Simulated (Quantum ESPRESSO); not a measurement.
# Grüneisen parameters and expansion of NaF (Fm-3m), part 2 of 8

Wanted: mode Grüneisen parameters of NaF and a free-energy fit over volumes.

Experimental results on record:
- volume expansion coefficient 95.1 1e-6/K and heat capacity C_P per formula unit 46.9 J/mol/K near room temperature (given in “High-Throughput Prediction of Finite-Temperature Properties using the Quasi-Harmonic Approximation”, 2016, arXiv:1603.06924)
- volume expansion coefficient 102.6 1e-6/K near room temperature (given in “Descriptors for thermal expansion in solids”, 2017, arXiv:1701.03966)

Quantum ESPRESSO 7.5; DFT PBE, scalar-relativistic, plane waves, GBRV ultrasoft pseudopotentials.

So far. Step 2 (A first coarse run): The start is under 2.4 GPa at this level and looks like an insulator or semiconductor on this mesh.

**3. Relaxation**

The vibrations must be taken about the equilibrium of this functional, not about the starting cell, so the structure is relaxed.

Input file relax.in:

```
&CONTROL
  calculation   = 'vc-relax'
  prefix        = 'x'
  outdir        = './tmp'
  pseudo_dir    = './pseudo'
  tprnfor       = .true.
  tstress       = .true.
  forc_conv_thr = 2.0d-05
  etot_conv_thr = 1.0d-07
  nstep         = 40
/
&SYSTEM
  ibrav       = 0
  nat         = 2
  ntyp        = 2
  ecutwfc     = 45.0
  ecutrho     = 270.0
  occupations = 'fixed'
  nbnd        = 10
/
&ELECTRONS
  conv_thr         = 1.0d-11
  mixing_beta      = 0.7
  electron_maxstep = 100
/
&IONS
/
&CELL
  press_conv_thr = 0.1
/
ATOMIC_SPECIES
 Na     22.9898  Na.upf
 F      18.9984  F.upf
CELL_PARAMETERS angstrom
     0.000000000    2.320000000    2.320000000
     2.320000000    0.000000000    2.320000000
     2.320000000    2.320000000    0.000000000
ATOMIC_POSITIONS crystal
 Na     0.000000000   0.000000000   0.000000000
 F      0.500000000   0.500000000   0.500000000
K_POINTS automatic
 8 8 8 0 0 0
```

Run with:

```
$ OMP_NUM_THREADS=1 mpirun -n 4 pw.x -nk 4 -in relax.in > relax.out
```

The program printed:

```text
[banner, memory and clock lines left out]
Program PWSCF v.7.5

     Message from routine setup:
     using ibrav=0 with symmetry is DISCOURAGED, use correct ibrav instead

     G-vector sticks info

     bravais-lattice index     =            0
     lattice parameter (alat)  =       6.2001  a.u.
     unit-cell volume          =     168.5352 (a.u.)^3
     number of atoms/cell      =            2
     number of atomic types    =            2
     number of electrons       =        16.00
     number of Kohn-Sham states=           10
     kinetic-energy cutoff     =      45.0000  Ry
     charge density cutoff     =     270.0000  Ry
     scf convergence threshold =      1.0E-11
     mixing beta               =       0.7000
     number of iterations used =            8  plain     mixing
     energy convergence thresh.=      1.0E-07
     force convergence thresh. =      2.0E-05
     press convergence thresh. =      1.0E-01
     Exchange-correlation=  SLA  PW   PBX  PBC
                           (   1   4   3   4   0   0   0)
     nstep                     =           40

     celldm(1)=   6.200145  celldm(2)=   0.000000  celldm(3)=   0.000000
     celldm(4)=   0.000000  celldm(5)=   0.000000  celldm(6)=   0.000000

     crystal axes: (cart. coord. in units of alat)
               a(1) = (   0.000000   0.707107   0.707107 )
               a(2) = (   0.707107   0.000000   0.707107 )
               a(3) = (   0.707107   0.707107   0.000000 )

     reciprocal axes: (cart. coord. in units 2 pi/alat)
               b(1) = ( -0.707107  0.707107  0.707107 )
               b(2) = (  0.707107 -0.707107  0.707107 )
               b(3) = (  0.707107  0.707107 -0.707107 )

     PseudoPot. # 1 for Na read from file:
     ./pseudo/Na.upf
     Pseudo is Ultrasoft, Zval =  9.0
     Using radial grid of  819 points,  5 beta functions with:
                l(1) =   0
                l(2) =   0
                l(3) =   1
                l(4) =   1
                l(5) =   2
     Q(r) pseudized with  8 coefficients,  rinner =    1.250   1.250   1.250
                                                       1.250   1.250

     PseudoPot. # 2 for F  read from file:
     ./pseudo/F.upf
     Pseudo is Ultrasoft, Zval =  7.0
     Using radial grid of  799 points,  4 beta functions with:
                l(1) =   0
                l(2) =   0
                l(3) =   1
                l(4) =   1
     Q(r) pseudized with  8 coefficients,  rinner =    0.950   0.950   0.950

     atomic species   valence    mass     pseudopotential
     Na                9.00    22.98980     Na( 1.00)
     F                 7.00    18.99840     F ( 1.00)

     48 Sym. Ops., with inversion, found

   Cartesian axes

     site n.     atom                  positions (alat units)
         1        Na     tau(   1) = (   0.0000000   0.0000000   0.0000000  )
         2        F      tau(   2) = (   0.7071068   0.7071068   0.7071068  )

     number of k points=    29
                       cart. coord. in units 2pi/alat
        k(    1) = (   0.0000000   0.0000000   0.0000000), wk =   0.0039062
        k(    2) = (   0.0883883   0.0883883  -0.0883883), wk =   0.0312500
        k(    3) = (   0.1767767   0.1767767  -0.1767767), wk =   0.0312500
        k(    4) = (   0.2651650   0.2651650  -0.2651650), wk =   0.0312500
        k(    5) = (  -0.3535534  -0.3535534   0.3535534), wk =   0.0156250
        k(    6) = (   0.1767767   0.0000000   0.0000000), wk =   0.0234375
        k(    7) = (   0.2651650   0.0883883  -0.0883883), wk =   0.0937500
        k(    8) = (   0.3535534   0.1767767  -0.1767767), wk =   0.0937500
        k(    9) = (  -0.2651650  -0.4419417   0.4419417), wk =   0.0937500
        k(   10) = (  -0.1767767  -0.3535534   0.3535534), wk =   0.0937500
        k(   11) = (  -0.0883883  -0.2651650   0.2651650), wk =   0.0937500
        k(   12) = (   0.0000000  -0.1767767   0.1767767), wk =   0.0468750
        k(   13) = (   0.3535534   0.0000000   0.0000000), wk =   0.0234375
        k(   14) = (   0.4419417   0.0883883  -0.0883883), wk =   0.0937500
        k(   15) = (  -0.1767767  -0.5303301   0.5303301), wk =   0.0937500
        k(   16) = (  -0.0883883  -0.4419417   0.4419417), wk =   0.0937500
[...]
Dense  grid:    12627 G-vectors     FFT dimensions: (  36,  36,  36)

     Smooth grid:     6855 G-vectors     FFT dimensions: (  27,  27,  27)

     Initial potential from superposition of free atoms

     starting charge      15.9937, renormalised to      16.0000
     Starting wfcs are    9 randomized atomic wfcs +    1 random wfcs

     per-process dynamical memory:    18.8 Mb

     Self-consistent Calculation

     iteration #  1     ecut=    45.00 Ry     beta= 0.70
     Davidson diagonalization with overlap
     ethr =  1.00E-02,  avg # of iterations =  4.4

     total energy              =    -144.10624362 Ry
     estimated scf accuracy    <       0.21753066 Ry

     iteration #  2     ecut=    45.00 Ry     beta= 0.70
     Davidson diagonalization with overlap
     ethr =  1.36E-03,  avg # of iterations =  2.0

     total energy              =    -144.15382782 Ry
     estimated scf accuracy    <       0.23580994 Ry

     iteration #  3     ecut=    45.00 Ry     beta= 0.70
     Davidson diagonalization with overlap
     ethr =  1.36E-03,  avg # of iterations =  2.1

     total energy              =    -144.20163546 Ry
     estimated scf accuracy    <       0.00156781 Ry

     iteration #  4     ecut=    45.00 Ry     beta= 0.70
     Davidson diagonalization with overlap
     ethr =  9.80E-06,  avg # of iterations =  2.7

     total energy              =    -144.20187435 Ry
     estimated scf accuracy    <       0.00003477 Ry

     iteration #  5     ecut=    45.00 Ry     beta= 0.70
     Davidson diagonalization with overlap
     ethr =  2.17E-07,  avg # of iterations =  2.0

     total energy              =    -144.20187767 Ry
     estimated scf accuracy    <       0.00000229 Ry

     iteration #  6     ecut=    45.00 Ry     beta= 0.70
     Davidson diagonalization with overlap
     ethr =  1.43E-08,  avg # of iterations =  2.0

     total energy              =    -144.20187791 Ry
     estimated scf accuracy    <       0.00000052 Ry

     iteration #  7     ecut=    45.00 Ry     beta= 0.70
     Davidson diagonalization with overlap
     ethr =  3.26E-09,  avg # of iterations =  1.9

     total energy              =    -144.20187795 Ry
     estimated scf accuracy    <          2.8E-09 Ry

     iteration #  8     ecut=    45.00 Ry     beta= 0.70
     Davidson diagonalization with overlap
     ethr =  1.73E-11,  avg # of iterations =  2.0

[...]
b(3) = (  0.695975  0.695975 -0.695975 )

     PseudoPot. # 1 for Na read from file:
     ./pseudo/Na.upf
     Pseudo is Ultrasoft, Zval =  9.0
     Using radial grid of  819 points,  5 beta functions with:
                l(1) =   0
                l(2) =   0
                l(3) =   1
                l(4) =   1
                l(5) =   2
     Q(r) pseudized with  8 coefficients,  rinner =    1.250   1.250   1.250
[...]
PseudoPot. # 2 for F  read from file:
     ./pseudo/F.upf
     Pseudo is Ultrasoft, Zval =  7.0
     Using radial grid of  799 points,  4 beta functions with:
                l(1) =   0
                l(2) =   0
                l(3) =   1
                l(4) =   1
     Q(r) pseudized with  8 coefficients,  rinner =    0.950   0.950   0.950

     atomic species   valence    mass     pseudopotential
     Na                9.00    22.98980     Na( 1.00)
     F                 7.00    18.99840     F ( 1.00)

     48 Sym. Ops., with inversion, found

   Cartesian axes

     site n.     atom                  positions (alat units)
         1        Na     tau(   1) = (  -0.0000000  -0.0000000   0.0000000  )
         2        F      tau(   2) = (   0.7184170   0.7184170   0.7184170  )

     number of k points=    29
                       cart. coord. in units 2pi/alat
[...]
k(   22) = (   0.3479873   0.1739937  -0.0000000), wk =   0.0937500
        k(   23) = (  -0.2609905  -0.4349841   0.6089778), wk =   0.1875000
        k(   24) = (  -0.1739937  -0.3479873   0.5219810), wk =   0.0937500
        k(   25) = (  -0.1739937  -0.5219810   0.6959746), wk =   0.0937500
        k(   26) = (  -0.0869968  -0.4349841   0.6089778), wk =   0.1875000
        k(   27) = (  -0.0000000  -0.3479873   0.5219810), wk =   0.0937500
        k(   28) = (  -0.6959746   0.1739937  -0.0000000), wk =   0.0468750
        k(   29) = (  -0.6959746   0.3479873  -0.0000000), wk =   0.0234375

     Dense  grid:    13323 G-vectors     FFT dimensions: (  36,  36,  36)

     Smooth grid:     7239 G-vectors     FFT dimensions: (  27,  27,  27)

     Initial potential from superposition of free atoms

     starting charge      15.9937, renormalised to      16.0000
     Starting wfcs are    9 randomized atomic wfcs +    1 random wfcs

     per-process dynamical memory:    24.7 Mb

     Self-consistent Calculation

[...]
total energy              =    -144.20230085 Ry
[...]
iteration #  4     ecut=    45.00 Ry     beta= 0.70
     Davidson diagonalization with overlap
     ethr =  1.07E-05,  avg # of iterations =  2.0

     total energy              =    -144.20256462 Ry
     estimated scf accuracy    <       0.00003308 Ry

     iteration #  5     ecut=    45.00 Ry     beta= 0.70
     Davidson diagonalization with overlap
     ethr =  2.07E-07,  avg # of iterations =  1.7

     total energy              =    -144.20256704 Ry
     estimated scf accuracy    <       0.00000203 Ry

     iteration #  6     ecut=    45.00 Ry     beta= 0.70
     Davidson diagonalization with overlap
     ethr =  1.27E-08,  avg # of iterations =  2.0

     total energy              =    -144.20256729 Ry
     estimated scf accuracy    <       0.00000036 Ry

     iteration #  7     ecut=    45.00 Ry     beta= 0.70
     Davidson diagonalization with overlap
     ethr =  2.23E-09,  avg # of iterations =  2.0

     total energy              =    -144.20256732 Ry
     estimated scf accuracy    <          3.1E-09 Ry

     iteration #  8     ecut=    45.00 Ry     beta= 0.70
     Davidson diagonalization with overlap
     ethr =  1.91E-11,  avg # of iterations =  2.0

     total energy              =    -144.20256732 Ry
     estimated scf accuracy    <          1.4E-09 Ry

     iteration #  9     ecut=    45.00 Ry     beta= 0.70
     Davidson diagonalization with overlap
     ethr =  8.99E-12,  avg # of iterations =  2.0

     total energy              =    -144.20256732 Ry
     estimated scf accuracy    <          7.1E-12 Ry

     iteration # 10     ecut=    45.00 Ry     beta= 0.70
     Davidson diagonalization with overlap
     ethr =  1.00E-13,  avg # of iterations =  2.0

     total energy              =    -144.20256732 Ry
     estimated scf accuracy    <          1.3E-13 Ry

     iteration # 11     ecut=    45.00 Ry     beta= 0.70
     Davidson diagonalization with overlap
     ethr =  1.00E-13,  avg # of iterations =  1.0

     End of self-consistent calculation

          k = 0.0000 0.0000 0.0000 (   893 PWs)   bands (ev):

[...]
k = 0.2610 0.2610-0.2610 (   911 PWs)   bands (ev):

[...]
k = 0.1740 0.0000-0.0000 (   901 PWs)   bands (ev):

[...]
k = 0.2610 0.0870-0.0870 (   905 PWs)   bands (ev):

[...]
k = 0.3480 0.1740-0.1740 (   908 PWs)   bands (ev):

[...]
k = 0.3480 0.0000-0.0000 (   902 PWs)   bands (ev):

[...]
k = 0.4350 0.0870-0.0870 (   898 PWs)   bands (ev):

[...]
k =-0.0000-0.3480 0.3480 (   889 PWs)   bands (ev):

[...]
k = 0.5220 0.0000-0.0000 (   894 PWs)   bands (ev):

[...]
k =-0.0870-0.6090 0.6090 (   905 PWs)   bands (ev):

[...]
k = 0.0000-0.5220 0.5220 (   902 PWs)   bands (ev):

[...]
k =-0.6960-0.0000 0.0000 (   934 PWs)   bands (ev):

[...]
k = 0.3480 0.1740-0.0000 (   904 PWs)   bands (ev):

   -46.8037 -19.1517 -18.7191 -18.7010 -18.0982  -0.5289   0.1350   0.2397
     9.2648  14.7516

          k =-0.2610-0.4350 0.6090 (   896 PWs)   bands (ev):

   -46.8008 -19.1953 -18.7315 -18.7089 -18.0222  -0.7193  -0.0326   0.1595
    10.7221  13.7082

          k =-0.1740-0.3480 0.5220 (   890 PWs)   bands (ev):

   -46.7996 -19.2113 -18.7341 -18.7147 -17.9928  -0.7869  -0.1041   0.1235
    11.8904  12.7468

          k =-0.1740-0.5220 0.6960 (   896 PWs)   bands (ev):

   -46.7997 -19.0522 -18.7362 -18.7327 -18.1609  -0.6709  -0.0205   0.0714
    11.2814  13.8083

          k =-0.0870-0.4350 0.6090 (   906 PWs)   bands (ev):

   -46.7985 -19.0581 -18.7637 -18.7370 -18.1188  -0.5839  -0.2546   0.0268
    12.6531  13.2211

          k =-0.0000-0.3480 0.5220 (   903 PWs)   bands (ev):

   -46.7990 -19.1225 -18.7601 -18.7244 -18.0605  -0.5745  -0.3022   0.0732
    12.0686  13.5037

          k =-0.6960 0.1740-0.0000 (   904 PWs)   bands (ev):

   -46.7981 -18.9041 -18.7942 -18.7434 -18.2543  -0.6591  -0.0819  -0.0217
    13.2141  13.4813

          k =-0.6960 0.3480-0.0000 (   892 PWs)   bands (ev):

   -46.7980 -19.0080 -18.7687 -18.7687 -18.1363  -0.3847  -0.3847  -0.0957
    13.3245  13.3245

     highest occupied, lowest unoccupied level (ev):     0.4361    6.4631

!    total energy              =    -144.20256732 Ry
     estimated scf accuracy    <          7.7E-14 Ry

     The total energy is the sum of the following terms:
     one-electron contribution =     -89.11956623 Ry
     hartree contribution      =      51.09707052 Ry
     xc contribution           =     -23.86184989 Ry
     ewald contribution        =     -82.31822171 Ry

     convergence has been achieved in  11 iterations

     Forces acting on atoms (cartesian axes, Ry/au):

     atom    1 type  1   force =    -0.00000000    0.00000000    0.00000000
     atom    2 type  2   force =     0.00000000   -0.00000000   -0.00000000

     Total force =     0.000000     Total SCF correction =     0.000000

     Computing stress (Cartesian axis) and pressure

          total   stress  (Ry/bohr**3)                   (kbar)     P=        0.18
   0.00000120   0.00000000   0.00000000            0.18        0.00        0.00
   0.00000000   0.00000120   0.00000000            0.00        0.18        0.00
   0.00000000   0.00000000   0.00000120            0.00        0.00        0.18

     XML data file, charge density, pseudopotentials, collected wavefunctions
```

The job ended after 11 s (4 MPI ranks of Intel Xeon Platinum 8259CL at 2.50GHz (Skylake/Cascade Lake), shared host).

Relaxation path:

```csv
step,energy less that of the first step (eV),largest force (eV/Å),volume (Å³)
1,0.0000,0.0000,24.97
2,-0.0040,0.0000,25.28
3,-0.0070,0.0000,25.63
4,-0.0088,0.0000,26.15
5,-0.0088,0.0000,26.19
6,-0.0088,0.0000,26.19
7,-0.0094,0.0000,26.19
```

```csv
"conventional cell, symmetrised",before,after,change
a (Å),4.640,4.714,+1.6 %
b (Å),4.640,4.714,+1.6 %
c (Å),4.640,4.714,+1.6 %
volume (Å³/atom),12.49,13.10,+4.9 %
```

The relaxed structure:

```xyz
2
Lattice="0.0000 2.3571 2.3571 2.3571 0.0000 2.3571 2.3571 2.3571 0.0000" Properties=species:S:1:pos:R:3 pbc="T T T"
Na    0.0000    0.0000    0.0000
F     2.3571    2.3571    2.3571
```

Numbers from this step:

- volume per atom: 13.10 Å³
- pressure: 0.018 GPa
- gap on the k-mesh: 6.027 eV

After the last step pw.x solved the final cell once more on a basis chosen for it, which moves the energy without moving the atoms.

[end of part 2 of 8]

[Logs are printed without paths, hosts, clocks, repeated set-up lines and the standing remarks that a program may print on its own settings, such as how far it seeks lower states.]

[Hosts, paths, dates, database ids (printed as entryN), source tags and the programs' standing remarks are cut or masked in the printed files.]

[A step with changed settings may run another functional than the one named; its input shows which.]

[Of the runs on displaced cells, only some may be shown.]
